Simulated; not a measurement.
**Ba_Sr in SrO (Fm-3m): charge-transition levels and formation energies**

Charge states of Ba_Sr in SrO (Fm-3m), set against the band edges. Model: a cell of 54 host atoms with 1 Sr taken out and 1 Ba put in.

Calculated with an electronic-structure code; place-levels on r2SCAN runs: charge-transition levels and formation energies with image-charge correction and potential alignment at the atomic sites; PAW set soft_1.

## Step 1: Set-up

The cell holds 54 atoms: 26 Sr, 27 O and 1 Ba. Cell: a = 10.947 Å, b = 10.947 Å, c = 10.947 Å, α = 60.0°, β = 60.0°, γ = 60.0°. It derives from SrO (space group Fm-3m). Nearest the centre at fractional (0.500, 0.500, 0.500): Ba27 at 0.00 Å, O30 at 2.58 Å, O36 at 2.58 Å, O52 at 2.58 Å, O48 at 2.58 Å, O46 at 2.58 Å, O34 at 2.58 Å, Sr11 at 3.65 Å.

Known beforehand: the electronic dielectric constant, 3.86, and the static one, 21.43, computed on the host (DFPT, PBEsol, on the r2SCAN cell), and a cell off the functional's own equilibrium shifts the ionic part.

The cell's shortest repeat is 10.9 Å.

## Step 2: The runs of each charge state

Levels follow from differences of total energies between charge states, each relaxed by itself.

Each atom starts 0.05 Å or so off its site in a random direction: a symmetric start keeps its symmetry, and would miss off-centre moves and Jahn–Teller distortions. Forces are taken at one point at (¼, ¼, ¼). The cell holds 1 electron more than the neutral one, with a uniform background that keeps it neutral on the whole. The electron count is odd, so at least one spin is unpaired; this run locks the moment at 1 μB.

The sampling was tested on the host first: at the k-points planned (1x1x1 shifted 0.25 0.25 0.25) its energy lies 0.003 eV an atom from the dense-mesh value, under the bound of 0.02 eV set for this test; that bounds the host's error, not the defect's.

One state's input; the others differ in charge, spin, start and seed, and in occupations where the table says so.

File qm1_M1.relax/input.yaml:

```yaml
crystal:
  lattice:
    - [0.0, 7.74040792, 7.74040792]
    - [7.74040792, 0.0, 7.74040792]
    - [7.74040792, 7.74040792, 0.0]
  atoms:
    - { symbol: Sr, position: [0.16666667, 0.16666667, 0.16666667] }
    - { symbol: O, position: [0.0, 0.0, 0.0] }
[... 6 atom lines left out ...]
    - { symbol: Sr, position: [0.16666667, 0.5, 0.5] }
[... 1 atom line left out ...]
    - { symbol: Sr, position: [0.16666667, 0.5, 0.83333333] }
[... 3 atom lines left out ...]
    - { symbol: Sr, position: [0.16666667, 0.83333333, 0.5] }
[... 2 atom lines left out ...]
    - { symbol: O, position: [0.0, 0.66666667, 0.66666667] }
[... 2 atom lines left out ...]
    - { symbol: Sr, position: [0.5, 0.16666667, 0.5] }
[... 1 atom line left out ...]
    - { symbol: Sr, position: [0.5, 0.16666667, 0.83333333] }
[... 1 atom line left out ...]
    - { symbol: Sr, position: [0.5, 0.5, 0.16666667] }
[... 1 atom line left out ...]
    - { symbol: Ba, position: [0.5, 0.5, 0.5] }
[... 1 atom line left out ...]
    - { symbol: Sr, position: [0.5, 0.5, 0.83333333] }
    - { symbol: O, position: [0.33333333, 0.33333333, 0.66666667] }
    - { symbol: Sr, position: [0.5, 0.83333333, 0.16666667] }
[... 1 atom line left out ...]
    - { symbol: Sr, position: [0.5, 0.83333333, 0.5] }
    - { symbol: O, position: [0.33333333, 0.66666667, 0.33333333] }
[... 1 atom line left out ...]
    - { symbol: O, position: [0.33333333, 0.66666667, 0.66666667] }
[... 2 atom lines left out ...]
    - { symbol: Sr, position: [0.83333333, 0.16666667, 0.5] }
[... 3 atom lines left out ...]
    - { symbol: Sr, position: [0.83333333, 0.5, 0.16666667] }
[... 1 atom line left out ...]
    - { symbol: Sr, position: [0.83333333, 0.5, 0.5] }
    - { symbol: O, position: [0.66666667, 0.33333333, 0.33333333] }
[... 1 atom line left out ...]
    - { symbol: O, position: [0.66666667, 0.33333333, 0.66666667] }
[... 3 atom lines left out ...]
    - { symbol: O, position: [0.66666667, 0.66666667, 0.33333333] }
[... 1 atom line left out ...]
    - { symbol: O, position: [0.66666667, 0.66666667, 0.66666667] }
  host:
    repeats: [3, 3, 3]
    atoms:
      - { symbol: Sr, position: [0.5, 0.5, 0.5] }
      - { symbol: O, position: [0.0, 0.0, 0.0] }
total_charge: -1
basis:
  ecutwfc: 500
  xc_grid: 2
hamiltonian:
  xc: r2scan
  pseudopotentials: { kind: paw, paw: { folder: soft_1 } }
kpoints:
  mp_grid: { grid: [1, 1, 1], shift: [0.25, 0.25, 0.25] }
magnetization:
  spin_polarized: true
  initial_magnetization: 1
  spin_locking: { lock_magnetization: hard }
scf:
  occupations: { method: fixed }
  max_iter: 80
output:
  forces: true
  charged_corrections:
    epsilon: 3.86
    static_epsilon: 21.43
    defect_position: [0.5, 0.5, 0.5]
relax:
  f_tol: 0.02
  max_steps: 80
  random_displacement: { amplitude: 0.05, seed: 2256 }
checkpoint:
  write: "../qm1_M1.relax.run"
  compress: false
  write_wavefunctions: true
  write_every: 100000
```

Run with:

```bash
$ dft run input.yaml --threads 4 --pin off --max-ram 15073MiB --backend cpu --events-out ev --progress --plain --runs-dir out
```

The relaxed structure is kept and the sampling changed to a 2×2×2 shifted mesh.

The run of this state that the levels use, under r2SCAN:

File qm1_M1.point/input.yaml:

```yaml
crystal:
  checkpoint: "../qm1_M1.relax.run"
  host: checkpoint
total_charge: -1
basis:
  ecutwfc: 500
  xc_grid: 2
hamiltonian:
  xc: r2scan
  pseudopotentials: { kind: paw, paw: { folder: soft_1 } }
kpoints:
  mp_grid: { grid: [2, 2, 2], shift: [0.5, 0.5, 0.5] }
magnetization:
  spin_polarized: true
  initial_magnetization: 1
  spin_locking: { lock_magnetization: hard }
scf:
  occupations: { method: fermi_dirac, width: 0.01 }
  max_iter: 80
output:
  forces: true
  eigenvalues: true
  charged_corrections:
    epsilon: 3.86
    static_epsilon: 21.43
    defect_position: [0.5, 0.5, 0.5]
  eigenstates: { localisation: true }
  populations: true
  efg: {}
  band_densities: [{ bands: [v1, v1] }, { bands: [c1, c1] }]
  write_density: true
  write_potential: true
  volumetric_format: npy
checkpoint:
  read: "../qm1_M1.relax.run"
  write: "../qm1_M1.point.run"
  compress: false
  write_wavefunctions: false
  write_every: 100000
```

Relaxations under r2SCAN at one point at (¼, ¼, ¼); times on 4 threads of Arm Neoverse V1, shared host:

```csv
charge,moment (μB),occupations,outcome,steps,largest displacement against the far atoms (Å),time
−1,1,fixed,converged,6,0.10,5.8 min
0,0,fixed,converged,5,0.08,2 min
+1,1,fixed,converged,7,0.08,9.8 min
```

Single points under r2SCAN at a 2×2×2 shifted mesh; times on 4 threads of Arm Neoverse V1, shared host:

```csv
charge,moment (μB),occupations,outcome,time
−1,1,fermi-dirac,converged,6.6 min
0,0,fermi-dirac,converged,2.4 min
+1,1,fermi-dirac,converged,9.6 min
```

Distances (Å) from Ba27 to the nearest atoms after relaxation with r2SCAN:

```csv
charge,moment (μB),1.,2.,3.,4.,5.,6.
−1,1,O 2.68,O 2.68,O 2.68,O 2.68,O 2.68,O 2.68
0,0,O 2.66,O 2.66,O 2.66,O 2.66,O 2.66,O 2.66
+1,1,O 2.65,O 2.66,O 2.66,O 2.66,O 2.66,O 2.66
```

## Step 3: Levels against the band edges, r2SCAN

A charged cell interacts with its images and the background, and its potential has another zero than the host's. place-levels removes the first by a point-charge model, screened by the static dielectric constant since the ions have relaxed around the charge, and the second by comparing potentials at atoms far from the defect.

The host is a run of the defect-free crystal in the same cutoffs, grids and k-points, so that basis and sampling errors cancel in part in the differences. Its band edges come from a run of the primitive cell that searches the zone for them. Chemical potentials are energies per atom of Sr (fcc) and Ba (bcc), run with the same functional and cutoff.

File levels.point.yaml:

```yaml
host:
  run: host.point.run
  levels_from: { run: edges.point.run }
states: [qm1_M1.point.run, q0.point.run, qp1_M1.point.run]
geometry_from:
  qm1_M1.point.run: qm1_M1.relax.run
  q0.point.run: q0.relax.run
  qp1_M1.point.run: qp1_M1.relax.run
chemical_potentials:
  Sr:
    energy: -3555.131429
    dataset: "<sha256 of the dataset>"
  Ba:
    energy: -5964.59664
    dataset: "<sha256 of the dataset>"
epsilon: 3.86
static_epsilon: 21.43
vertical:
  - { from: qm1_M1.point.run, to: qm1_M1.point_neutral.run }
  - { from: qp1_M1.point.run, to: qp1_M1.point_neutral.run }
```

Run with:

```bash
$ dft place-levels levels.point.yaml -- --threads 4 --pin off --max-ram 15073MiB
```

Numbers of over 12 decimals in the logs are rounded to 6 here.

What it wrote:

```text
[... repeated set-up lines and file paths are left out, and long positions are rounded to six places ...]
(+1/0) 0.000 eV above the valence edge (-0.124 eV without the band-filling correction), 3.799 eV under the conduction edge
(0/-1) 3.844 eV above the valence edge (+4.076 eV without the band-filling correction), in the conduction band
formation energy of charge +1: +0.702 eV with the Fermi level at the valence edge
formation energy of charge 0: +0.702 eV with the Fermi level at the valence edge
formation energy of charge -1: +4.546 eV with the Fermi level at the valence edge
vertical -1 to 0: no energy, since no alignment is typed
  the change from vertical[0].from (qm1_M1.point.run) to vertical[0].to (qm1_M1.point_neutral.run): by its potential at epsilon 3.86 it stands at 0.501 0.501 0.500, with an rms radius of about 5.4 Å (3.1 3.1 3.1 Å across the planes of the cell's vectors); [...]
vertical +1 to 0: no energy, since no alignment is typed
  the change from vertical[1].from (qp1_M1.point.run) to vertical[1].to (qp1_M1.point_neutral.run): by its potential at epsilon 3.86 it stands at 0.500 0.500 0.500, with an rms radius of about 5.2 Å (3.0 3.0 3.0 Å across the planes of the cell's vectors); [...]
  edges by r2scan of host.levels_from (edges.point.run), its mesh sampled to repeats of 32.84 Å (the valence edge +0.086 eV and the conduction edge -0.223 eV from those of the host's own run), gap 3.799 eV; the host is sampled to repeats of 21.89 Å
  the defect's cells are sampled to repeats of 21.89 Å, like sampling
  charge +1: -113847.1018 eV with its correction of +0.178 eV, at epsilon 21.43, aligned at sites: +0.0787 eV, mean over 21 atomic sites at or beyond 5.47 Å from the defect at [0.5000, 0.5000, 0.5000], with -0.000000 for the charge's moments and without [...]
  states[2] (qp1_M1.point.run): levels filled in part (TS 0.014 eV): its energy is of no whole electron's
  charge 0: +0.000 eV for its dipole among its images, +0.000 omitted
  charge -1: -113828.1179 eV with its correction of -0.030 eV, at epsilon 21.43, aligned at sites: +0.1292 eV, mean over 21 atomic sites at or beyond 5.47 Å from the defect at [0.5000, 0.5000, 0.5000], with +0.000000 for the charge's moments and without [...]
  of states[2] (qp1_M1.point.run): it parts from the run at its places by a charge that spreads by about 3 Å along one vector (1.5 Å or more is wide), by its potential at epsilon 3.86, taken for that of held ions (one typed too small widens it), where the [...]
  of states[1] (q0.point.run): its alignment with the host at atomic sites is doubtful: the cell is too small to show whether the defect's potential has decayed: take a larger one
  of states[0] (qm1_M1.point.run): it parts from the run at its places by a charge that spreads by about 3.1 Å along one vector (1.5 Å or more is wide), by its potential at epsilon 3.86, taken for that of held ions (one typed too small widens it), where the [...]
  of vertical[0].from (qm1_M1.point.run): its moments are held at its close (magnetization.spin_locking), by a field of 0.092 eV a Bohr magneton, and its energy and levels are of the state that this holds: a run that lets them go can end lower; [...]
  vertical[1].from (qp1_M1.point.run): levels filled in part (TS 0.014 eV): its energy is of no whole electron's
  of vertical[1].from (qp1_M1.point.run): stability_check_not_made; [...]
```

Wall time 0.42 s (4 threads of Arm Neoverse V1, shared host).

Levels between the charges placed, in eV above the valence top:

```csv
,gap (eV),(+1/0),(0/−1)
r2SCAN,3.80,0.00,3.84
```

Corrections by state:

```csv
charge,moment (μB),image terms and alignment (eV),band filling (eV),ε used,"over the lowest of its charge, as the program ranks them, band filling apart (eV)"
+1,1.0,0.178,-0.124,21.43,0.000
0,0.0,0.000,-,-,0.000
−1,1.0,-0.030,-0.232,21.43,0.000
```

The charged structures listed were also run neutral, and place-levels reads from each pair, by the potential or the spins, how wide the charge is by which they differ; that can be the carrier of either run.

```csv
charge,rms radius (Å),spread where it is widest against the cell (Å),wide from (Å),reading
+1,5.2,3.02,1.55,wide
−1,5.4,3.14,1.55,wide
```

The neutral runs of these pairs need not share the spin of the lowest neutral state, and very wide values only mean spread over the cell.

From the program's caveats on the states, each cut to its opening words:

- charge +1 (1 μB): it parts from the run at its places by a charge that spreads by about 3 Å along one vector (1.5 Å or more is wide), by its potential at epsilon 3.86, taken for [...]
- charge +1 (1 μB): a band-filling correction moves a carrier to the host's band edge, which changes its energy by -0.124 eV
- charge +1 (1 μB), 0, −1 (1 μB): its alignment with the host at atomic sites is doubtful: the cell is too small to show whether the defect's potential has decayed: take a larger one
- charge +1 (1 μB), −1 (1 μB): flagged: stability check not made
- charge −1 (1 μB): it parts from the run at its places by a charge that spreads by about 3.1 Å along one vector (1.5 Å or more is wide), by its potential at epsilon 3.86, taken [...]
- charge −1 (1 μB): a band-filling correction moves a carrier to the host's band edge, which changes its energy by -0.232 eV
- charge −1 (1 μB): its moments are held at its close (magnetization.spin_locking), by a field of 0.092 eV a Bohr magneton, and its energy and levels are of the state that this [...]

The host's formation energy from the elements is -2.976 eV per atom; it sets how far the chemical potentials can move.

Formation energies (eV), O-rich (Δμ(O) = 0.00 eV, Δμ(Sr) = -5.95 eV, Δμ(Ba) = 0.00 eV):

```csv
charge,Fermi level at the valence top,at the conduction bottom
+1,-5.25,-1.45
0,-5.25,-5.25
−1,-1.40,-5.20
```

Formation energies (eV), Sr-rich (Δμ(Sr) = 0.00 eV, Δμ(O) = -5.95 eV, Δμ(Ba) = 0.00 eV):

```csv
charge,Fermi level at the valence top,at the conduction bottom
+1,0.70,4.50
0,0.70,0.70
−1,4.55,0.75
```

## Step 4: Effect of the sampling

The relaxations' own energies give the levels at their sampling, for comparison.

File levels.relax_mesh.yaml:

```yaml
host:
  run: host.relax.run
  levels_from: { run: edges.relax.run }
states: [qm1_M1.relax.run, q0.relax.run, qp1_M1.relax.run]
chemical_potentials:
  Sr:
    energy: -3555.131429
    dataset: "<sha256 of the dataset>"
  Ba:
    energy: -5964.59664
    dataset: "<sha256 of the dataset>"
```

Run with:

```bash
$ dft place-levels levels.relax_mesh.yaml -- --threads 4 --pin off --max-ram 15073MiB
```

What it wrote:

```text
[...]
formation energy of charge +1: +0.696 eV with the Fermi level at the valence edge
formation energy of charge 0: +0.696 eV with the Fermi level at the valence edge
formation energy of charge -1: +4.551 eV with the Fermi level at the valence edge
  edges by r2scan of host.levels_from (edges.relax.run), its mesh sampled to repeats of 32.84 Å (the valence edge +0.075 eV and the conduction edge -0.477 eV from those of the host's own run), gap 3.799 eV; the host is sampled to repeats of 10.95 Å
[... the lines on each state left out ...]
```

The job ended after 0.16 s (4 threads).

Levels between neighbouring charges, in eV above the valence top:

```csv
,gap (eV),(+1/0),(0/−1)
"one point at (¼, ¼, ¼)",3.80,0.00,3.86
a 2×2×2 shifted mesh,3.80,0.00,3.84
```

Going from one point at (¼, ¼, ¼) to a 2×2×2 shifted mesh moves formation energies against the elements by up to 0.01 eV; band-filling terms, which differ between samplings, are in these energies.

## Step 5: Results

```yaml
gap_of_the_host: 3.80 eV (r2SCAN)
level_plus_1_over_0: 0.00 eV above the valence top (-0.12 eV above the valence top without the band-filling term)
level_0_minus_1: 3.84 eV above the valence top, past the conduction bottom (4.08 eV above the valence top without the band-filling term)
lowest_of_the_charges_placed_just_above_the_valence_top_0p02_ev: 0
lowest_of_the_charges_placed_just_below_the_conduction_bottom_0p02_ev: 0
lowest_formation_energy_at_mid_gap_of_the_charges_run_o_rich: -5.25 eV
lowest_formation_energy_at_mid_gap_of_the_charges_run_sr_rich: 0.70 eV
```

Of the charges placed (−1, 0 and +1), 0 is the lowest from 0.02 eV above the valence top to 0.02 eV below the conduction bottom, a gap of 3.80 eV. States placed: +1 at 1 μB; 0 at 0 μB; −1 at 1 μB. Other spin states or structures, where not listed, weren't placed. The program finds carriers beyond a band edge of the host and adds a band-filling term at charge −1 (-0.23 eV) and +1 (-0.12 eV); steps to such a charge show no bound level, and a defect level inside a band would be read the same way. Ba is taken at its element; compounds, which aren't counted here, bound the chemical potentials and would shift these formation energies. The lowest formation energy (O-rich) is negative across the gap, so the defect would form by itself: these chemical potentials lie beyond what competing compounds allow, or the host is unstable against it. Going from one point at (¼, ¼, ¼) to a 2×2×2 shifted mesh moves formation energies against the elements by up to 0.01 eV; band-filling terms, which differ between samplings, are in these energies. The program doubts the alignment of potentials for at least one state, a sign that the cell is small. Keep in mind: r2SCAN makes the gap too small and tends to spread out bound carriers; where a gas molecule sets a chemical potential or the host's formation energy, its binding is uncorrected; spin–orbit coupling, which can matter with heavy atoms, is left out.

[Logs are printed without paths, hosts, clocks, repeated set-up lines and the standing remarks that a program may print on its own settings, such as how far it seeks lower states.]

[Hosts, paths, dates, database ids (printed as entryN), source tags and the programs' standing remarks are cut or masked in the printed files.]

[Where a table of states has a column of steps, it counts the stored structures, which are thinned; the runs took as many ionic steps or more.]

[A defect's name tells the site on which it was built; relaxed atoms can leave that site.]

[For some hosts the program warned that the k-mesh of the response run may be too coarse for force constants and the static dielectric constant; such warnings are not shown here.]
